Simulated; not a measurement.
# Do the potentials matter for GW? GeSb4Te7 (P-3m1) at Γ

Aim: G0W0 levels of GeSb4Te7 (P-3m1) at Γ with PAW set soft_1, hard PAW and norm-conserving data.

Program: an electronic-structure code. Level of theory: G0W0 on PBE, plane waves, several kinds of atomic data. Results are calculated unless marked as measured.

This is a report of a sequence of runs, with most program output left out.

## Step 1: The structure

Symmetry: P-3m1, No. 164, trigonal system. Conventional cell: a = 4.289 Å, b = 4.289 Å, c = 24.638 Å, α = 90.00°, β = 90.00°, γ = 120.00°. Ge has 6 Te at 3.00 Å nearest. Nearest to Sb lie 6 Te at 3.01 to 3.18 Å. Nearest to Sb lie 6 Te at 3.00 to 3.19 Å. Te has 3 Sb at 3.01 Å nearest. Nearest to Te lie 3 Sb at 3.00 Å. Nearest to Te lie 3 Ge at 3.00 Å and 3 Sb at 3.19 Å. Farther neighbours and most contacts between anions are not listed.

The cell and positions are those that the Materials Project relaxed with its own functionals (PBE, PBE+U or r2SCAN), kept fixed. Spin-orbit coupling is left out unless a step names it.

## Step 2: PAW set soft_1 data

Now the one-shot GW correction: screening in the RPA, then the self-energy of the levels asked for. This step takes PAW set soft_1 files.

This step: G0W0 on PBE, plane waves, PAW; PAW set soft_1.

Contents of input.yaml:

```yaml
crystal:
  lattice:
    - [4.2893002584, 0.0, 0.0]
    - [-2.1446501292, 3.7146429882, 0.0]
    - [0.0, 0.0, 24.63777845]
  atoms:
    - { symbol: Ge, position: [0.0, 0.0, 0.5] }
    - { symbol: Sb, position: [0.66666667, 0.33333333, 0.91889862] }
    - { symbol: Sb, position: [0.33333333, 0.66666667, 0.3497515] }
    - { symbol: Sb, position: [0.33333333, 0.66666667, 0.08110138] }
    - { symbol: Sb, position: [0.66666667, 0.33333333, 0.6502485] }
    - { symbol: Te, position: [0.33333333, 0.66666667, 0.84973187] }
    - { symbol: Te, position: [0.66666667, 0.33333333, 0.15026813] }
    - { symbol: Te, position: [0.0, 0.0, 0.71897829] }
    - { symbol: Te, position: [0.66666667, 0.33333333, 0.4313943] }
    - { symbol: Te, position: [0.33333333, 0.66666667, 0.5686057] }
    - { symbol: Te, position: [0.0, 0.0, 0.0] }
    - { symbol: Te, position: [0.0, 0.0, 0.28102171] }
kpoints:
  mp_grid: { grid: [3, 3, 1] }
hamiltonian:
  xc: pbe
  pseudopotentials: { kind: paw, paw: { folder: soft_1 } }
scf:
  occupations: { method: fixed }
gw:
  n_empty_bands: 1028
  ecut_chi: 110.0
  qp_bands: [v6, c3]
  qp_kpoints: [[0, 0, 0]]
  screening: { model: contour_deformation }
```

Command:

```bash
$ dft run input.yaml --threads 2 --pin off --max-ram 92160MiB --backend cuda --events-out ev --progress --plain --runs-dir out --devices 1 --max-vram 13GiB
```

Elapsed: 29 s, on 1 × NVIDIA H100 80GB HBM3 (shared by 6 runs) with 2 threads of AMD EPYC 7R13 (Zen 3), shared host; peak memory 2.2 GiB.

This step gave:

- bands summed: 1121
- RPA ε∞ on this mesh (eigenvalues): 16.51, 33.74, 33.74
- plane waves in the screening matrix: 1039
- q-points in the mesh: 9
- least direct G0W0 gap on the computed points: 0.7799 eV

## Step 3: Hard PAW data

This step: G0W0 on PBE, plane waves, PAW.

Changes to input.yaml since step 2:

```diff
@@ -22,3 +22,3 @@
   xc: pbe
-  pseudopotentials: { kind: paw, paw: { folder: soft_1 } }
+  pseudopotentials: { kind: paw, source: dft }
 scf:
```

It took 39 s on 1 × NVIDIA H100 80GB HBM3 (shared by 6 runs) with 2 threads; peak memory 3.4 GiB; 38 s of CPU time.

This step gave:

```
bands summed                                 : 1133
RPA ε∞ on this mesh (eigenvalues)            : 16.51, 33.74, 33.74
plane waves in the screening matrix          : 1039
q-points in the mesh                         : 9
least direct G0W0 gap on the computed points : 0.7848 eV
```

## Step 4: Norm-conserving data

This step: G0W0 on PBE, plane waves, norm-conserving pseudopotentials.

Changes to input.yaml since step 3:

```diff
@@ -22,3 +22,3 @@
   xc: pbe
-  pseudopotentials: { kind: paw, source: dft }
+  pseudopotentials: { kind: nc }
 scf:
```

Wall time 32 s (1 × NVIDIA H100 80GB HBM3 (shared by 6 runs) with 2 threads); peak memory 4.3 GiB; 37 s of CPU time.

This step gave:

```yaml
bands_summed: 1121
rpa_eps_infinity_on_this_mesh_eigenvalues: 16.56, 33.76, 33.76
plane_waves_in_the_screening_matrix: 1039
least_direct_g0w0_gap_on_the_computed_points: 0.7665 eV
```

## Step 5: The levels at Γ

PBE levels at Γ, in eV from the top filled level at Γ, which need not be the valence top:

```tsv
band	PAW set soft_1	hard PAW	norm-conserving
v6	-0.974	-0.974	-0.976
v5	-0.966	-0.966	-0.973
v4	-0.917	-0.918	-0.915
v3	-0.917	-0.918	-0.915
v2	-0.162	-0.162	-0.163
v1	0.000	0.000	0.000
c1	0.634	0.634	0.630
c2	0.642	0.641	0.638
c3	0.723	0.723	0.723
```

G0W0 levels at Γ, in eV from the top filled level at Γ, which need not be the valence top:

```tsv
band	PAW set soft_1	hard PAW	norm-conserving
v6	-0.977	-0.972	-0.980
v5	-0.960	-0.956	-0.969
v4	-1.035	-1.032	-1.033
v3	-1.035	-1.032	-1.033
v2	-0.151	-0.149	-0.152
v1	0.000	0.000	0.000
c1	0.786	0.789	0.774
c2	0.780	0.785	0.767
c3	0.854	0.861	0.846
```

Times are wall times on 1 × NVIDIA H100 80GB HBM3 (shared by 6 runs) with 2 threads of AMD EPYC 7R13 (Zen 3), shared host, good to a factor of about two.

```tsv
data	cutoff (eV)	plane waves	electrons	time	host memory (GiB)
PAW set soft_1	420	7661	186.0	29 s	2.2
hard PAW	820	20833	210.0	39 s	3.4
norm-conserving	1120	33309	186.0	32 s	4.3
```

## Step 6: Results

```
PAW set soft_1  : direct gap at Γ 0.79 eV (start 0.63 eV)
hard PAW        : direct gap at Γ 0.79 eV (start 0.63 eV)
norm-conserving : direct gap at Γ 0.77 eV (start 0.63 eV)
settings        : 3×3×1 mesh, 1028 empty bands, screening to 110 eV
```

Against the hard PAW run, the direct G0W0 gap at Γ differs by −0.003 eV (PAW set soft_1) and −0.02 eV (norm-conserving), and the starting gap by +0.0003 and −0.004 eV. The largest difference in any level is −0.02 eV, for c2 on norm-conserving data. All runs share mesh, empty bands and screening cutoff, which are modest; harder data converge more slowly in bands, so part of the differences is basis error. The RPA ε∞ on this mesh reaches over 25; with a narrow direct gap a coarse mesh can overstate it, and the correction is then too small. The many-body steps are scalar-relativistic: spin-orbit coupling is not in them.

[Paths, hosts, dates, memory and timing lines, banners, echoed tables and standing remarks are left out of the program output.]

[Logs are printed without paths, hosts, clocks, repeated set-up lines and the standing remarks that a program may print on its own settings, such as how far it seeks lower states.]

[Runs of the session that timed out or met a known fault of the program may be left out.]

[Cells called generated may have been cut or substituted from an entry of the Crystallography Open Database or the Materials Project.]

[Hosts, paths, dates, database ids (printed as entryN), source tags and the programs' standing remarks are cut or masked in the printed files.]
